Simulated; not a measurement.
# What a zero-field muon signal says of the site in LuPO4

Positive muons stop in LuPO4. The zero-field polarisation below is simulated for a site relaxed by PBE, from the dipoles of the nearest spin-1/2 nuclei alone.

Zero field, powder, muon with the nuclei of the cluster table alone, static positions. Table of muon polarisation, P(t) by time:

| time (μs) | muon polarisation, P(t) |
| --- | --- |
| 0.0 | 1 |
| 0.5 | 0.995 |
| 1.0 | 0.980 |
| 1.5 | 0.955 |
| 2.0 | 0.921 |
| 2.5 | 0.879 |
| 3.0 | 0.830 |
| 3.5 | 0.774 |
| 4.0 | 0.714 |
| 4.5 | 0.651 |
| 5.0 | 0.586 |
| 5.5 | 0.521 |
| 6.0 | 0.458 |
| 6.5 | 0.397 |
| 7.0 | 0.341 |
| 7.5 | 0.290 |
| 8.0 | 0.246 |
| 8.5 | 0.209 |
| 9.0 | 0.181 |
| 9.5 | 0.162 |
| 10.0 | 0.152 |
| 10.5 | 0.150 |
| 11.0 | 0.158 |
| 11.5 | 0.174 |
| 12.0 | 0.198 |
| 12.5 | 0.230 |
| 13.0 | 0.266 |
| 13.5 | 0.308 |
| 14.0 | 0.354 |
| 14.5 | 0.401 |
| 15.0 | 0.450 |

**Question.** Which nuclei are coupled to the muon, and how far away are they?

The cluster is ³¹P at 1.89 Å and ³¹P at 1.90 Å. The muon's nearest atoms: O 1.06 Å, O 1.35 Å, P 1.89 Å, P 1.90 Å. Other geometries may fit nearly as well.

Measured cost: 51 s on 4 threads of Arm Neoverse V1, shared host (relaxation of atoms, PBE, Lu2P2HO8, 13 atoms, charge +1, k-mesh 3×3×2, cutoff 420 eV).

[Hosts, paths, dates, database ids (printed as entryN), source tags and the programs' standing remarks are cut or masked in the printed files.]
